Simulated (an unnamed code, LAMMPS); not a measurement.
# Relaxing a frame of liquid N-methylformamide from 298 K (117 atoms)

Wanted: the relaxed structure of a frame of liquid N-methylformamide from 298 K (117 atoms) and its electronic structure.

Method: Kohn-Sham DFT, PBE+D4, PAW (set soft_2), plane waves, in the unnamed code.

Report form: the programs' logs are mostly left out.

## (1) The starting structure

The cell holds 117 atoms: 26 C, 13 N, 13 O and 65 H. Cell: a = 10.835 Å, b = 10.835 Å, c = 10.835 Å, α = 90.0°, β = 90.0°, γ = 90.0°. 13 N-methylformamide placed at random, at 1 g/cm³; overlaps pushed apart, then 10 ps at 398 K with MMFF94 bonds, angles, torsions, charges and radii (Halgren, J. Comput. Chem. 17, 490 (1996)) in harmonic and 12-6 forms. Snapshot after 20 ps at 298 K and fixed volume. The starting density is a measured one.

What the set-up can't give: The network of contacts between molecules at the start is that of the classical potential that made the cell. The Brillouin zone is sampled at Γ only, in a cell whose shortest periodic width is 11 Å.

## (2) The classical run that made the cell

A classical potential makes the cell, at a small fraction of what the same run would cost in DFT.

This step: classical MD, MMFF94 bonds, angles, torsions, charges and radii (Halgren, J. Comput. Chem. 17, 490 (1996)) in harmonic and 12-6 forms (LAMMPS 22 Jul 2025 - Update 4).

File in.lmp:

```
# liquid N-methylformamide
units real
atom_style full
boundary p p p
bond_style harmonic
angle_style harmonic
dihedral_style opls
improper_style harmonic
special_bonds lj 0 0 0.5 coul 0 0 0.75
read_data data.lmp
neigh_modify delay 0 every 1 check yes one 4000
comm_modify cutoff 12.0
timestep 0.5
thermo_style custom step time temp pe press density
thermo_modify norm yes
# push overlapping molecules apart
pair_style soft 2.6
pair_coeff * * 0.0
variable a equal ramp(1,60)
fix ad all adapt 1 pair soft a * * v_a
velocity all create 398 666471 mom yes dist gaussian
fix lim all nve/limit 0.03
fix lan all langevin 398 398 50 666472 zero yes
thermo 1000
run 3000 post no
unfix ad
pair_style lj/cut/coul/long 9.0
pair_modify mix arithmetic tail yes
pair_coeff 1 1 0.0678 3.3680   # C
pair_coeff 2 2 0.0721 3.3270   # N
pair_coeff 3 3 0.0678 3.4070   # C
pair_coeff 4 4 0.0763 2.9870   # O
pair_coeff 5 5 0.0216 2.5400   # H
pair_coeff 6 6 0.0100 1.2000   # H
# [... 18 lines left out ...]
compute msd all msd com yes
thermo 5000
fix md all nvt temp 298 298 100
run 20000 post no
print "== T298: mean square displacement over the hold $(c_msd[4]:%.2f) A^2"
unfix md
uncompute msd
write_dump all custom T298.dump id type xs ys zs modify sort id
```

Started as:

```
> lmp -in in.lmp -log none -nocite
```

The input also reads data.lmp (atoms, bonds and types; not printed here).

## (3) Single point at the start

The forces at the start show how far the geometry lies from a minimum of this functional.

File input.yaml:

```yaml
crystal:
  lattice:
    - [10.8355, 0.0, 0.0]
    - [0.0, 10.8355, 0.0]
    - [0.0, 0.0, 10.8355]
  atoms:
    - { symbol: C, position: [0.61078, 0.53148, 0.16609] }
    - { symbol: "N", position: [0.66564, 0.43474, 0.23535] }
    - { symbol: C, position: [0.78469, 0.45053, 0.2716] }
    - { symbol: O, position: [0.84092, 0.54576, 0.2484] }
    - { symbol: H, position: [0.62083, 0.61367, 0.21652] }
    - { symbol: H, position: [0.50996, 0.5132, 0.14807] }
    - { symbol: H, position: [0.65378, 0.54111, 0.07772] }
    - { symbol: H, position: [0.62082, 0.35049, 0.23109] }
    - { symbol: H, position: [0.82206, 0.36504, 0.31921] }
    - { symbol: C, position: [0.02964, 0.61453, 0.9331] }
    - { symbol: "N", position: [0.97975, 0.66422, 0.04551] }
    - { symbol: C, position: [0.9972, 0.78407, 0.06353] }
    - { symbol: O, position: [0.06125, 0.85331, 0.00182] }
    - { symbol: H, position: [0.124, 0.64166, 0.91699] }
    - { symbol: H, position: [0.97158, 0.64914, 0.8542] }
    - { symbol: H, position: [0.02282, 0.5097, 0.93647] }
    - { symbol: H, position: [0.9202, 0.62666, 0.10404] }
    - { symbol: H, position: [0.94693, 0.82141, 0.14349] }
    - { symbol: C, position: [0.82222, 0.98282, 0.37368] }
    - { symbol: "N", position: [0.72557, 0.06441, 0.42665] }
    - { symbol: C, position: [0.60431, 0.05196, 0.40531] }
    - { symbol: O, position: [0.55713, 0.9564, 0.37607] }
    - { symbol: H, position: [0.90198, 0.97141, 0.44214] }
    - { symbol: H, position: [0.86685, 0.0201, 0.28557] }
    - { symbol: H, position: [0.78528, 0.89165, 0.34621] }
    - { symbol: H, position: [0.75808, 0.14874, 0.45847] }
    - { symbol: H, position: [0.56755, 0.14657, 0.43338] }
    - { symbol: C, position: [0.03475, 0.17609, 0.84132] }
    - { symbol: "N", position: [0.00952, 0.0852, 0.93244] }
    - { symbol: C, position: [0.90873, 0.09857, 0.01283] }
    - { symbol: O, position: [0.83736, 0.18194, 0.01648] }
    - { symbol: H, position: [0.95982, 0.1872, 0.78224] }
    - { symbol: H, position: [0.11503, 0.15052, 0.7867] }
    - { symbol: H, position: [0.05051, 0.26138, 0.88744] }
    - { symbol: H, position: [0.05883, 0.00877, 0.94428] }
    - { symbol: H, position: [0.89319, 0.01974, 0.07167] }
    - { symbol: C, position: [0.64873, 0.63584, 0.49405] }
    - { symbol: "N", position: [0.54243, 0.7042, 0.45385] }
    - { symbol: C, position: [0.42956, 0.65884, 0.47042] }
    - { symbol: O, position: [0.41014, 0.55681, 0.51546] }
    - { symbol: H, position: [0.66797, 0.66114, 0.59068] }
    - { symbol: H, position: [0.72261, 0.65603, 0.42617] }
    - { symbol: H, position: [0.62497, 0.53743, 0.48192] }
    - { symbol: H, position: [0.55235, 0.79173, 0.4273] }
    - { symbol: H, position: [0.35896, 0.71918, 0.42976] }
    - { symbol: C, position: [0.02126, 0.67069, 0.4056] }
    - { symbol: "N", position: [0.08593, 0.75137, 0.49098] }
    - { symbol: C, position: [0.11224, 0.71841, 0.60432] }
    - { symbol: O, position: [0.0964, 0.61195, 0.64723] }
    - { symbol: H, position: [0.92414, 0.67178, 0.4371] }
    - { symbol: H, position: [0.06413, 0.57606, 0.39778] }
    - { symbol: H, position: [0.03396, 0.71645, 0.31167] }
    - { symbol: H, position: [0.10892, 0.84007, 0.461] }
    - { symbol: H, position: [0.13476, 0.79927, 0.6619] }
    - { symbol: C, position: [0.41009, 0.53042, 0.87755] }
    - { symbol: "N", position: [0.34506, 0.49462, 0.76717] }
    - { symbol: C, position: [0.28666, 0.38744, 0.77177] }
    - { symbol: O, position: [0.27445, 0.32274, 0.86039] }
    - { symbol: H, position: [0.34654, 0.5299, 0.95908] }
    - { symbol: H, position: [0.45789, 0.62288, 0.8634] }
    - { symbol: H, position: [0.48227, 0.46293, 0.89745] }
    - { symbol: H, position: [0.36276, 0.5395, 0.68661] }
    - { symbol: H, position: [0.25126, 0.36474, 0.68009] }
    - { symbol: C, position: [0.65394, 0.28981, 0.73744] }
    - { symbol: "N", position: [0.71929, 0.30838, 0.85087] }
    - { symbol: C, position: [0.76035, 0.42001, 0.88824] }
    - { symbol: O, position: [0.74056, 0.5205, 0.83798] }
    - { symbol: H, position: [0.55462, 0.26517, 0.75558] }
    - { symbol: H, position: [0.69683, 0.20942, 0.68933] }
    - { symbol: H, position: [0.66492, 0.36638, 0.67779] }
    - { symbol: H, position: [0.73096, 0.23334, 0.90726] }
    - { symbol: H, position: [0.8209, 0.40469, 0.96477] }
    - { symbol: C, position: [0.81472, 0.89045, 0.7471] }
    - { symbol: "N", position: [0.76308, 0.79686, 0.82664] }
    - { symbol: C, position: [0.68628, 0.81706, 0.92066] }
    - { symbol: O, position: [0.6398, 0.91245, 0.94989] }
    - { symbol: H, position: [0.76598, 0.88678, 0.65915] }
    - { symbol: H, position: [0.91194, 0.87034, 0.72532] }
    [... 33 atom lines left out ...]
    - { symbol: O, position: [0.38893, 0.89147, 0.59598] }
    - { symbol: H, position: [0.28651, 0.84283, 0.89921] }
    - { symbol: H, position: [0.24091, 0.94392, 0.78046] }
    - { symbol: H, position: [0.29753, 0.0124, 0.92255] }
    - { symbol: H, position: [0.50265, 0.933, 0.8574] }
    - { symbol: H, position: [0.55458, 0.9356, 0.66109] }
kpoints:
  mp_grid: { grid: [1, 1, 1] }
hamiltonian:
  xc: pbe
  dispersion: d4
scf:
  occupations: { method: fermi_dirac, width: 0.05 }
output:
  forces: true
  stress: true
  populations: true
  dos:
    method: { smearing: { sigma: 0.1 } }
    de: 0.1
    projected: { site_lists: { C: [C], H: [H], "N": ["N"], O: [O] } }
  eigenvalues: true
```

Started as:

```
> dft run input.yaml --threads 4 --pin off --max-ram 8192MiB --backend cpu --events-out ev --progress --plain --runs-dir out
```

Elapsed: 28 s, on 4 threads of Arm Neoverse N1, shared host; peak memory 1.3 GiB.

Read from the output:

```
free energy                                      : -19936.1179 eV
free energy per atom                             : -170.3942 eV/atom
SCF cycles                                       : 10
pressure                                         : 1.853 GPa
r.m.s. force component                           : 0.9803 eV/Å
longest force                                    : 4.334 eV/Å
Fermi energy                                     : 1.209 eV
gap (highest filled to lowest empty level) : 4.314 eV
spilling of the projection                       : 0.01397
```

The r.m.s. force component of 0.98 eV/Å and the pressure of 1.9 GPa set the starting point.

Neighbours are counted within 1.34 Å (H-C), 1.27 Å (H-N), 1.79 Å (C-N), 1.68 Å (C-O).

Length of the force by element and coordination:

| element | coordination | atoms | mean length of the force (eV/Å) | spread | least | most |
| --- | --- | --- | --- | --- | --- | --- |
| C | all | 26 | 2.26 | 1.08 | 0.690 | 4.33 |
| C | 3 | 13 | 2.82 | 1.20 | 0.964 | 4.33 |
| C | 4 | 13 | 1.70 | 0.495 | 0.690 | 2.59 |
| H | all | 65 | 0.932 | 0.452 | 0.231 | 2.23 |
| N | all | 13 | 1.48 | 0.719 | 0.601 | 3.15 |
| O | all | 13 | 2.03 | 1.10 | 0.450 | 3.85 |

## (4) Relaxation

The atoms are relaxed in the fixed cell, aiming at the force tolerance of the input.

input.yaml, the sections that differ from step 3:

```yaml
output:
  forces: true
relax:
  f_tol: 0.03
  max_steps: 200
# crystal, kpoints, hamiltonian, scf: as in step 3
```

Wall time 17 min (4 threads); peak memory 1.3 GiB.

The steps of the relaxation (22 of 71):

| step | energy less that of the first step (eV) | largest force component (eV/Å) |
| --- | --- | --- |
| 1 | 0.0000 | 3.7812 |
| 4 | -4.1806 | 0.9608 |
| 8 | -4.7107 | 0.4303 |
| 11 | -4.8206 | 0.1826 |
| 14 | -4.8969 | 0.2609 |
| 18 | -5.0060 | 0.1591 |
| 21 | -5.0953 | 0.3466 |
| 24 | -5.1513 | 0.2286 |
| 28 | -5.1932 | 0.1733 |
| 31 | -5.1864 | 0.1319 |
| 34 | -5.2236 | 0.2694 |
| 38 | -5.2368 | 0.1379 |
| 41 | -5.2474 | 0.0552 |
| 44 | -5.2536 | 0.0712 |
| 48 | -5.2585 | 0.2523 |
| 51 | -5.2653 | 0.1384 |
| 54 | -5.2601 | 0.0784 |
| 58 | -5.2718 | 0.0484 |
| 61 | -5.2733 | 0.0533 |
| 64 | -5.2746 | 0.1232 |
| 68 | -5.2763 | 0.0874 |
| 71 | -5.2774 | 0.0239 |

Relaxation steps 31, 54 were tried and not accepted.

The atoms that moved most (Å):

| atom | dx | dy | dz | length |
| --- | --- | --- | --- | --- |
| O112 | -1.955 | 1.091 | 0.231 | 2.251 |
| H117 | -1.789 | 0.638 | -1.112 | 2.201 |
| O76 | -0.114 | 0.764 | -1.971 | 2.117 |
| H70 | -0.893 | -0.390 | 1.837 | 2.079 |
| H81 | -1.115 | 0.941 | -1.452 | 2.058 |
| H114 | 0.167 | 1.715 | 0.982 | 1.983 |
| H68 | 1.327 | -0.749 | 1.180 | 1.927 |
| H59 | -0.004 | 1.109 | -1.526 | 1.887 |

The relaxation changed the energy by -45.1 meV/atom, and atoms moved by 1.00 Å r.m.s., 2.3 Å at most.

## (5) Structure statistics after relaxation

Bonds before and after, by the cutoffs listed below:

| pair | bonds before | bonds after | mean before (Å) | mean after (Å) | spread before (Å) | spread after (Å) |
| --- | --- | --- | --- | --- | --- | --- |
| H-C | 52 | 52 | 1.104 | 1.100 | 0.030 | 0.005 |
| H-N | 13 | 13 | 1.026 | 1.033 | 0.021 | 0.004 |
| C-N | 26 | 26 | 1.396 | 1.395 | 0.051 | 0.058 |
| C-O | 13 | 13 | 1.216 | 1.246 | 0.020 | 0.004 |

Density 1.00 g/cm³, 10.87 Å³ an atom.

Pair distribution functions g(r), in bins of 0.2 Å:

| r (Å) | total | H-H | H-C | H-N | H-O | C-C | C-N |
| --- | --- | --- | --- | --- | --- | --- | --- |
| 1.00 | 3.02 | 0.00 | 8.55 | 7.40 | 0.00 | 0.00 | 0.00 |
| 1.20 | 1.75 | 0.00 | 4.50 | 0.00 | 0.00 | 0.00 | 0.00 |
| 1.40 | 1.00 | 0.00 | 0.00 | 0.00 | 0.00 | 0.00 | 20.15 |
| 1.60 | 0.00 | 0.00 | 0.00 | 0.00 | 0.00 | 0.00 | 0.00 |
| 1.80 | 1.19 | 2.96 | 0.00 | 0.00 | 2.19 | 0.00 | 0.00 |
| 2.00 | 1.07 | 0.00 | 0.95 | 4.82 | 1.99 | 0.00 | 0.00 |
| 2.20 | 0.83 | 0.66 | 0.83 | 2.39 | 0.00 | 0.00 | 0.00 |
| 2.40 | 0.56 | 0.67 | 0.05 | 0.00 | 1.03 | 3.23 | 0.00 |
| 2.60 | 0.71 | 1.27 | 0.61 | 0.09 | 1.25 | 0.00 | 0.00 |
| 2.80 | 0.91 | 1.15 | 0.69 | 0.29 | 0.93 | 0.00 | 0.00 |
| 3.00 | 0.75 | 1.23 | 0.90 | 0.26 | 0.93 | 0.00 | 0.00 |
| 3.20 | 0.77 | 0.63 | 1.17 | 0.83 | 1.35 | 0.00 | 0.14 |
| 3.40 | 0.90 | 0.58 | 1.63 | 0.62 | 1.08 | 0.14 | 0.13 |
| 3.60 | 1.14 | 1.06 | 1.27 | 0.83 | 1.07 | 0.90 | 1.28 |
| 3.80 | 1.15 | 1.18 | 0.83 | 1.04 | 1.33 | 1.65 | 1.55 |
| 4.00 | 1.10 | 1.00 | 0.77 | 1.39 | 1.38 | 1.87 | 1.22 |
| 4.20 | 1.02 | 1.20 | 0.76 | 1.05 | 1.12 | 1.36 | 0.94 |
| 4.40 | 1.15 | 1.13 | 1.17 | 1.05 | 1.02 | 1.86 | 1.09 |
| 4.60 | 1.20 | 0.97 | 1.47 | 1.25 | 0.92 | 1.49 | 1.29 |
| 4.80 | 0.98 | 1.04 | 0.83 | 1.19 | 0.94 | 0.66 | 1.31 |
| 5.00 | 0.93 | 0.95 | 1.04 | 0.74 | 0.58 | 1.09 | 1.37 |
| 5.20 | 0.97 | 1.01 | 1.15 | 1.08 | 0.64 | 0.77 | 0.83 |

Bonds by pair of elements; cutoffs follow the first minimum of g(r), held within bounds set by covalent radii, and pairs that aren't listed don't count as bonded:

| pair A-B | cutoff (Å) | bonds | mean length (Å) | spread (Å) | shortest (Å) | B about A | A about B |
| --- | --- | --- | --- | --- | --- | --- | --- |
| H-C | 1.34 | 52 | 1.1 | 0.005 | 1.09 | 0.8 | 2 |
| H-N | 1.27 | 13 | 1.03 | 0.004 | 1.03 | 0.2 | 1 |
| C-N | 1.79 | 26 | 1.40 | 0.058 | 1.33 | 1 | 2 |
| C-O | 1.68 | 13 | 1.25 | 0.004 | 1.24 | 0.5 | 1 |

How many atoms have how many bonded neighbours:

| element | mean | 1 | 3 | 4 |
| --- | --- | --- | --- | --- |
| C | 3.5 | 0 | 13 | 13 |
| H | 1 | 65 | 0 | 0 |
| N | 3 | 0 | 13 | 0 |
| O | 1 | 13 | 0 | 0 |

Bond angles (no mean is given where the spread exceeds 20°):

| angle | count | mean (°) | spread (°) |
| --- | --- | --- | --- |
| H-C-N | 52 | 111 | 1.5 |
| H-C-H | 39 | 109 | 0.6 |
| C-N-H | 26 | 118 | 1.2 |
| C-N-C | 13 | 123 | 0.3 |
| N-C-O | 13 | 126 | 0.5 |

Bond length by coordination (bonds to H left out):

| element | coordination | atoms | mean bond length (Å) |
| --- | --- | --- | --- |
| C | 3 | 13 | 1.29 |
| C | 4 | 13 | 1.45 |

With the cutoffs above, 50 % of C atoms have 3 and as many 4, all H atoms have 1, all N atoms have 3 and all O atoms have 1 bonded neighbour. The H-C-N angle averages 111° with a spread of 1.5°.

(Continued in part 2 of 2.)

[Logs are printed without paths, hosts, clocks, repeated set-up lines and the standing remarks that a program may print on its own settings, such as how far it seeks lower states.]

[Hosts, paths, dates, database ids (printed as entryN), source tags and the programs' standing remarks are cut or masked in the printed files.]

[The MMFF94 radii named for the starting cell were scaled by 0.96; in molecules described by MMFF94, hydrogen bound to N, O or S took a small fixed 12-6 site in their place.]
